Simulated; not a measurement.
**Ca3Al2N4 (C2/c): H_i (antibonding, by N), q = +1**

How does the lattice of Ca3Al2N4 (C2/c) respond to H_i (antibonding, by N) at charge +1, and which states lie at the filling edge? The model is a cell of 72 host atoms with 1 H put in.

Program: an electronic-structure code. Level of theory: plane-wave PAW DFT, PBEsol and LDA; relaxation and single points of a defect supercell at fixed charge in a uniform background. Results are calculated unless marked as measured.

Most raw output is cut from this account.

## 1. The starting structure

The cell holds 73 atoms: 24 Ca, 16 Al, 32 N and 1 H. Cell: a = 9.866 Å, b = 11.675 Å, c = 13.328 Å, α = 45.9°, β = 60.2°, γ = 75.9°. It derives from Ca3Al2N4 (space group C2/c). Nearest the centre at fractional (0.416, 0.600, 0.370): H73 at 0.00 Å, N41 at 1.01 Å, Ca21 at 1.66 Å, Ca13 at 2.13 Å, Al25 at 2.33 Å, Ca3 at 2.66 Å, N69 at 2.67 Å, Al31 at 2.94 Å. The cell carries charge +1.

Screening for the image-charge correction: ε∞ = principal values (5.47, 5.64, 5.68), ε0 = principal values (16.13, 16.35, 22.68), computed on the host (DFPT, PBEsol).

The cell's shortest repeat is 9.9 Å.

## 2. Geometry, PBEsol

Each atom starts 0.05 Å or so off its site in a random direction. Forces are taken at one point at (¼, ¼, ¼). The cell holds 1 electron fewer than the neutral one, with a uniform background that keeps it neutral on the whole.

Contents of qp1.relax/input.yaml:

```yaml
crystal:
  lattice:
    - [-0.19577325, 8.20690592, 5.47275331]
    - [10.30594619, 0.0, 5.48629118]
    - [10.50171944, 8.20690592, 0.01353787]
  atoms:
    - { symbol: Ca, position: [0.21604011, 0.2379503, 0.1465317] }
    - { symbol: Ca, position: [0.21604011, 0.2379503, 0.6465317] }
    - { symbol: Ca, position: [0.71604011, 0.7379503, 0.1465317] }
    - { symbol: Ca, position: [0.71604011, 0.7379503, 0.6465317] }
    - { symbol: Ca, position: [0.28395989, 0.2620497, 0.3534683] }
    - { symbol: Ca, position: [0.28395989, 0.2620497, 0.8534683] }
    - { symbol: Ca, position: [0.78395989, 0.7620497, 0.3534683] }
    - { symbol: Ca, position: [0.78395989, 0.7620497, 0.8534683] }
[... 28 atom lines left out ...]
    - { symbol: Al, position: [0.08735002, 0.50204369, 0.29367252] }
    - { symbol: Al, position: [0.08735002, 0.50204369, 0.79367252] }
    - { symbol: Al, position: [0.58735002, 0.00204369, 0.29367252] }
    - { symbol: Al, position: [0.58735002, 0.00204369, 0.79367252] }
    - { symbol: "N", position: [0.46087693, 0.51962889, 0.35921945] }
    - { symbol: "N", position: [0.46087693, 0.51962889, 0.85921945] }
    - { symbol: "N", position: [0.96087693, 0.01962889, 0.35921945] }
    - { symbol: "N", position: [0.96087693, 0.01962889, 0.85921945] }
    - { symbol: "N", position: [0.25421628, 0.66727585, 0.17068213] }
    - { symbol: "N", position: [0.25421628, 0.66727585, 0.67068213] }
    - { symbol: "N", position: [0.75421628, 0.16727585, 0.17068213] }
    - { symbol: "N", position: [0.75421628, 0.16727585, 0.67068213] }
    - { symbol: "N", position: [0.10921945, 0.41027473, 0.21087693] }
    - { symbol: "N", position: [0.10921945, 0.41027473, 0.71087693] }
    - { symbol: "N", position: [0.60921945, 0.91027473, 0.21087693] }
    - { symbol: "N", position: [0.60921945, 0.91027473, 0.71087693] }
    - { symbol: "N", position: [0.07931787, 0.34217425, 0.49578372] }
    - { symbol: "N", position: [0.07931787, 0.34217425, 0.99578372] }
    - { symbol: "N", position: [0.57931787, 0.84217425, 0.49578372] }
    - { symbol: "N", position: [0.57931787, 0.84217425, 0.99578372] }
    - { symbol: "N", position: [0.39078055, 0.08972527, 0.28912307] }
    - { symbol: "N", position: [0.39078055, 0.08972527, 0.78912307] }
    - { symbol: "N", position: [0.89078055, 0.58972527, 0.28912307] }
    - { symbol: "N", position: [0.89078055, 0.58972527, 0.78912307] }
    - { symbol: "N", position: [0.42068213, 0.15782575, 0.00421628] }
    - { symbol: "N", position: [0.42068213, 0.15782575, 0.50421628] }
    - { symbol: "N", position: [0.92068213, 0.65782575, 0.00421628] }
    - { symbol: "N", position: [0.92068213, 0.65782575, 0.50421628] }
    - { symbol: "N", position: [0.03912307, 0.98037111, 0.14078055] }
    - { symbol: "N", position: [0.03912307, 0.98037111, 0.64078055] }
    - { symbol: "N", position: [0.53912307, 0.48037111, 0.14078055] }
    - { symbol: "N", position: [0.53912307, 0.48037111, 0.64078055] }
    - { symbol: "N", position: [0.24578372, 0.83272415, 0.32931787] }
    - { symbol: "N", position: [0.24578372, 0.83272415, 0.82931787] }
    - { symbol: "N", position: [0.74578372, 0.33272415, 0.32931787] }
    - { symbol: "N", position: [0.74578372, 0.33272415, 0.82931787] }
  supercell: [1, 1, 1]
  defects:
    - { interstitial: { symbol: H, position: [0.416075, 0.600323, 0.369555] } }
total_charge: 1
basis:
  ecutwfc: 420
  xc_grid: 2
hamiltonian:
  xc: pbesol
  pseudopotentials: { kind: paw, paw: { folder: soft_1 }, xc_functional: pbe }
kpoints:
  mp_grid: { grid: [1, 1, 1], shift: [0.25, 0.25, 0.25] }
scf:
  occupations: { method: fixed }
  max_iter: 100
output:
  forces: true
  charged_corrections:
    epsilon: [[5.63, 0.0, 0.04], [0.0, 5.68, 0.0], [0.04, 0.0, 5.48]]
    static_epsilon: [[16.38, 0.0, -0.46], [0.0, 16.13, 0.0], [-0.46, 0.0, 22.65]]
relax:
  f_tol: 0.02
  max_steps: 80
  random_displacement: { amplitude: 0.05, seed: 8479 }
checkpoint:
  write: "../qp1.relax.run"
  compress: false
  write_wavefunctions: true
  write_every: 100000
```

Started as:

```bash
dft run input.yaml --threads 4 --pin off --max-ram 7536MiB --backend cpu --events-out ev --progress --plain --runs-dir out
```

Wall time 1.9 min (4 threads of Arm Neoverse V2, shared host); peak memory 1.9 GiB.

The steps of the relaxation:

```csv
step,energy less that of the first step (eV),largest force component (eV/Å)
1,0.0000,4.3407
2,-1.7659,1.0091
3,-2.2140,1.1628
4,-2.3724,0.3746
5,-2.4785,0.4712
6,-2.4979,1.3007
7,-2.5751,0.2063
8,-2.6146,0.2095
9,-2.6317,0.6548
10,-2.6393,0.4053
11,-2.6527,0.0592
12,-2.6535,0.0106
```

The atoms that moved most (Å, from the sites as typed, ahead of the random displacement, the mean shift of all atoms taken out):

```csv
atom,dx,dy,dz,length
H73,-0.642,0.755,0.498,1.109
Ca3,-0.006,-0.013,0.369,0.369
Ca21,0.136,-0.017,-0.044,0.144
N41,-0.020,-0.057,-0.131,0.144
Ca20,-0.002,0.071,-0.104,0.126
Ca16,0.051,-0.077,0.010,0.093
Al31,-0.072,-0.007,-0.041,0.083
Ca5,0.002,-0.023,-0.064,0.068
```

The largest force component ends at 0.0106 eV/Å, within the tolerance of 0.02 eV/Å. The energy fell by 2.65 eV, counted from the randomly displaced start.

Neighbours of H73 at the end:

| atom | distance (Å) |
| --- | --- |
| N41 | 1.035 |
| Ca3 | 2.295 |
| Ca21 | 2.337 |
| Ca20 | 2.410 |
| Al31 | 2.468 |
| Al25 | 2.503 |
| N71 | 3.024 |
| N56 | 3.102 |
| N51 | 3.159 |

## 3. Single point

Defect states can disperse in a cell of this size, so the energy is taken again at a 2×2×2 shifted mesh, on the relaxed structure. This run also reports how far each state near the gap is spread.

The sampling is now a 2×2×2 shifted mesh.

Contents of qp1.point/input.yaml:

```yaml
crystal:
  checkpoint: "../qp1.relax.run"
  host: checkpoint
total_charge: 1
basis:
  ecutwfc: 420
  xc_grid: 2
hamiltonian:
  xc: pbesol
  pseudopotentials: { kind: paw, paw: { folder: soft_1 }, xc_functional: pbe }
kpoints:
  mp_grid: { grid: [2, 2, 2], shift: [0.5, 0.5, 0.5] }
scf:
  occupations: { method: fermi_dirac, width: 0.01 }
  max_iter: 100
output:
  forces: true
  eigenvalues: true
  charged_corrections:
    epsilon: [[5.63, 0.0, 0.04], [0.0, 5.68, 0.0], [0.04, 0.0, 5.48]]
    static_epsilon: [[16.38, 0.0, -0.46], [0.0, 16.13, 0.0], [-0.46, 0.0, 22.65]]
    defect_position: [0.416075, 0.600323, 0.369555]
  eigenstates: { localisation: true }
  populations: true
  band_densities: [{ bands: [v1, v1] }, { bands: [c1, c1] }]
  write_density: true
  write_potential: true
  volumetric_format: npy
  elf: true
checkpoint:
  read: "../qp1.relax.run"
  write: "../qp1.point.run"
  compress: false
  write_wavefunctions: false
  write_every: 100000
```

The job ended after 75 s (4 threads; peak memory 4.9 GiB; 4.7 min of CPU time).

Under PBEsol at a 2×2×2 shifted mesh the largest force component on this structure is 0.04 eV/Å.

From eigenstates.tsv, first k-point; energies on the run's zero. The participation number counts the atoms that a state is spread over, of 73; bands count from 0.

```
spin  band  energy (eV)  occupation  participation  largest share on  share
both   218        8.162        2.00           37.1               N53   0.06
both   219        8.190        2.00           33.9               N46   0.07
both   220        8.217        2.00           36.0               N61   0.05
both   221        8.236        2.00           31.6               N70   0.06
both   222        8.287        2.00           30.3               N70   0.07
both   223        8.350        2.00           23.9               N47   0.08
both   224       11.086        0.00           35.7               H73   0.09
both   225       11.405        0.00           35.1               H73   0.09
both   226       11.624        0.00           42.2               Ca3   0.05
both   227       11.641        0.00           45.0              Ca17   0.06
both   228       11.728        0.00           48.3               Ca2   0.05
```

Under PBEsol at the first k-point of a 2×2×2 shifted mesh, the highest filled state is spread over 24 of 73 atoms, and the lowest empty one, 2.74 eV above it, is spread over 36 of 73 atoms.

Valence electrons by atom (Löwdin), nearest atoms first, with the excess over far atoms of the same element, which can also hold differences between inequivalent host sites (the log counts sites from 0):

```
atom  distance from the centre (Å)  electrons  excess
 N41                          1.05      6.069  -0.227
 H73                          1.11      0.834       -
Ca21                          1.77      8.289  -0.007
Ca13                          2.18      8.272  -0.024
Al25                          2.40      2.318  -0.054
 N69                          2.68      6.298   0.002
 Ca3                          3.00      8.307   0.011
Al31                          3.01      2.324  -0.048
```

Smooth density of the highest filled band in the ac plane at fractional y = 0.600, through the centre, with atoms of Ca and Al and N and H within 0.45 Å of it.

Ten steps, logarithmic in the rise over the least value, from '_' (0.000 Å⁻³) to '@' (0.061 Å⁻³), each cell a mean:
```
....____..__________......______......______..::------::
______..::::..______________________________..........__
________..--::..__..............________....::::..______
____..........____..::--==++==--::..____..::======::..__
..__::--======::....::--++####++==::......::==******++--
--..::++##%%%%**--::..::--++****==--::..__..::--++%%%%**
==::..--**%%@@@@**--......::--==----..______....::==**++
::::..__--++####++::..______..........______........::--
____________..::....____........________....::--::..____
..______________________..::----::..____..--==****++::..
::..________________....__::--==--::..__..--++##@@%%++::
::....______________::::..__..::--::..____..--++##%%**--
::......____________......______......______..--==++++--
....__..::::..________________________________....::::::
________..::::..____________________________..........__
__________..__________......______________..::====--..__
______..::::..________......______________..--++****==::
::____::--++++--::________....______________..--++****==
::..__..--**####++::..________________________..::======
....____..--++**++--::__________________________........
____________..::--::..______....________..::::--::..____
..________________________..::::::..____..--==****==....
::....______________________..------..__..::==##%%%%==::
--::..____________........____..::::::..__..--++####++--
```
Columns run along a (9.9 Å), rows up along c (13.3 Å). Atoms in or near the plane, at fractional coordinates: Ca at (0.17, 0.43), Ca at (0.17, 0.93), Ca at (0.39, 0.48), Ca at (0.39, 0.97), Al at (0.46, 0.16), Al at (0.45, 0.66), N at (0.89, 0.29), N at (0.89, 0.79), H at (0.54, 0.34).

Smooth density of the lowest empty band in the ac plane at fractional y = 0.600, through the centre, with atoms of Ca and Al and N and H within 0.45 Å of it.

Ten steps, logarithmic in the rise over the least value, from '_' (0.000 Å⁻³) to '@' (0.078 Å⁻³), each cell a mean:
```
____..::..________..------------------::::....__________
______..::::::..____......--==========----::..__________
__........::::::__________::--========----::..__________
__......____::::..________..::----====--::..__....______
____....____..::::..______..__..::------::____::--..____
....____....____..::..____..::..____......____..::::--::
::::::..__::--::____..____..::::::......____________..::
::------..__::::::..________..::::::::..______________..
::::------::::......::....____....::::....______..______
..::::::----====--..::--::::........::::....____..::..__
__..::::::::--==**++====--............::::..____..--::__
__..::::..__....--++##**------::::..__....::..____....__
__..--==--..::::--++**++++####****++==--......__________
..__::======++==------::==##%%%%%%####++==::..______....
..::::::----==--::::::::::**%%@@@@@@%%##++--..______....
::::::::..__::::::....--====**@@@@@@@@%%**--..==--____..
--::::......__::----::..++**++**%%@@@@%%##==::**##==----
++==--....--::....----::::++++--==**####**++..==**++**++
++++++--..--====....::::....----::..--====--::__::..--++
==++++==::..::--::....______..::::::........__________::
::--====--::____..........__....::::......____________..
..::::::::::::..__....::::................______________
__..........::::--::::::....__________....______......__
__..............--------..__................______......
```
Columns run along a (9.9 Å), rows up along c (13.3 Å). Atoms in or near the plane, at fractional coordinates: Ca at (0.17, 0.43), Ca at (0.17, 0.93), Ca at (0.39, 0.48), Ca at (0.39, 0.97), Al at (0.46, 0.16), Al at (0.45, 0.66), N at (0.89, 0.29), N at (0.89, 0.79), H at (0.54, 0.34).

Valence density in the ac plane at fractional y = 0.600, through the centre, with atoms of Ca and Al and N and H within 0.45 Å of it. It is the smooth field of the valence electrons, not physical close to the nuclei.

Values in e/Å³, 13 rows by 16 columns, each cell a mean:
```
0.2 0.9 2.8 1.6 0.2 0.7 2.3 1.2 0.1 0.1 0.1 0.1 0.1 0.1 0.2 0.3
0.1 0.3 2.3 3.4 0.9 0.2 0.3 0.4 0.2 0.1 0.0 0.1 0.2 0.4 0.3 0.1
0.2 0.2 0.3 0.4 0.3 0.2 0.4 0.9 0.6 0.2 0.1 0.1 0.3 1.8 2.6 0.9
0.3 0.2 0.5 1.2 1.1 0.4 0.2 0.3 0.3 0.2 0.1 0.1 0.1 0.4 1.3 1.0
0.1 0.1 0.1 0.3 0.5 0.4 0.2 0.2 0.2 0.2 0.1 0.1 0.1 0.3 0.3 0.2
0.2 0.1 0.1 0.1 0.3 1.2 0.8 0.2 0.4 0.3 0.1 0.1 0.1 0.7 1.5 0.8
0.3 0.5 0.8 0.3 0.2 1.7 3.0 0.9 0.1 0.2 0.1 0.1 0.1 0.2 0.8 0.9
0.1 0.9 4.2 3.6 0.6 0.1 0.3 0.3 0.1 0.0 0.0 0.1 0.1 0.1 0.1 0.1
0.1 0.1 0.6 1.3 0.5 0.2 0.4 0.6 0.7 0.2 0.1 0.1 0.3 1.1 1.2 0.3
0.3 0.2 0.5 0.9 0.6 0.2 0.3 0.5 0.5 0.3 0.1 0.1 0.2 1.2 2.7 1.5
0.2 0.2 0.3 0.9 1.1 0.5 0.2 0.1 0.2 0.1 0.1 0.1 0.1 0.2 0.4 0.4
0.1 0.1 0.1 0.1 0.2 0.2 0.2 0.2 0.3 0.2 0.1 0.1 0.1 0.5 0.7 0.3
0.3 0.1 0.1 0.1 0.3 1.9 2.3 0.5 0.2 0.3 0.2 0.1 0.1 0.5 1.5 1.2
```
Columns run along a (9.9 Å), rows up along c (13.3 Å). Atoms in or near the plane, at fractional coordinates: Ca at (0.17, 0.43), Ca at (0.17, 0.93), Ca at (0.39, 0.48), Ca at (0.39, 0.97), Al at (0.46, 0.16), Al at (0.45, 0.66), N at (0.89, 0.29), N at (0.89, 0.79), H at (0.54, 0.34).

## 4. Single point, LDA

LDA on the same structure is run to see how far the result rests on the functional, though not on the errors that semilocal functionals share; the sampling changes too, to one point at (¼, ¼, ¼), so differences hold both changes.

The sampling is now one point at (¼, ¼, ¼).

Contents of qp1.lda/input.yaml:

```yaml
crystal:
  checkpoint: "../qp1.relax.run"
  host: checkpoint
total_charge: 1
basis:
  ecutwfc: 420
  xc_grid: 2
hamiltonian:
  xc: lda
  pseudopotentials: { kind: paw, paw: { folder: soft_1 }, xc_functional: pbe }
kpoints:
  mp_grid: { grid: [1, 1, 1], shift: [0.25, 0.25, 0.25] }
scf:
  occupations: { method: fermi_dirac, width: 0.01 }
  max_iter: 100
output:
  forces: true
  eigenvalues: true
  charged_corrections:
    epsilon: [[5.63, 0.0, 0.04], [0.0, 5.68, 0.0], [0.04, 0.0, 5.48]]
    static_epsilon: [[16.38, 0.0, -0.46], [0.0, 16.13, 0.0], [-0.46, 0.0, 22.65]]
    defect_position: [0.416075, 0.600323, 0.369555]
checkpoint:
  write: "../qp1.lda.run"
  compress: false
  write_wavefunctions: false
  write_every: 100000
```

Elapsed: 18 s, on 4 threads; peak memory 1.6 GiB; 69 s of CPU time.

Under LDA at one point at (¼, ¼, ¼) the largest force component on this structure is 0.16 eV/Å, so it isn't at rest in these settings. Filled and empty levels lie 2.68 eV apart, against 2.72 eV under PBEsol at the same k-points.

From the caveats of place-levels on the PBEsol run of this state at a 2×2×2 shifted mesh, each cut to its opening words:

- charge +1: it parts from the run at its places by a charge that spreads by about 2.5 Å along one vector (1.5 Å or more is wide), by its potential at epsilon [[5.63, 0, [...]
- charge +1: its displacements don't fall off away from the defect: farther atoms stand 0.023 Å off the host's places

## 5. Results

| Property | Result |
| --- | --- |
| charge | +1 |
| total moment | none, the run has no spin polarisation |
| energy gained in the first finished relaxation of this state as set up | 2.65 eV, from the start as set up |
| largest displacement from the places given at the start (PBEsol) | 1.11 Å |
| neighbours of H73 (PBEsol) | N 1.03, Ca 2.29, Ca 2.34, Ca 2.41, Al 2.47, Al 2.50 Å |
| highest filled state at the first k-point | spread over 24 of 73 atoms |
| lowest empty state at the first k-point | 2.74 eV above it, spread over 36 of 73 atoms |

At charge +1 the cell relaxes by 2.65 eV from its start (a figure that depends in part on that start) in its first finished relaxation; after the last one (PBEsol) atoms stand up to 1.11 Å from the places given at the start; at the first k-point the highest filled state is spread over 24 of 73 atoms and the lowest empty one lies 2.74 eV above it. place-levels (PBEsol) holds charge +1 at 0 μB, and puts (+1/0) at 2.32 eV (no change of the lowest state) above the valence top, with a gap of 2.49 eV. The energy fell by 2.654 eV from the randomly displaced start; against the sites as typed, H73 ends farthest off, by 1.11 Å, once the mean shift is taken out. H73 ends 1.11 Å from where it was put, so the defect's name tells the start alone. Against a neutral run at the same places, place-levels reads the difference in charge as wide (2.49 Å where it is widest against the cell, wide from 1.46 Å); the carrier so read can be that of either run. Limits: PBEsol makes the gap too small and tends to spread out bound carriers.

[Logs are printed without paths, hosts, clocks, repeated set-up lines and the standing remarks that a program may print on its own settings, such as how far it seeks lower states.]

[Hosts, paths, dates, database ids (printed as entryN), source tags and the programs' standing remarks are cut or masked in the printed files.]

[A defect's name tells the site on which it was built; relaxed atoms can leave that site.]

[For some hosts the program warned that the k-mesh of the response run may be too coarse for force constants and the static dielectric constant; such warnings are not shown here.]
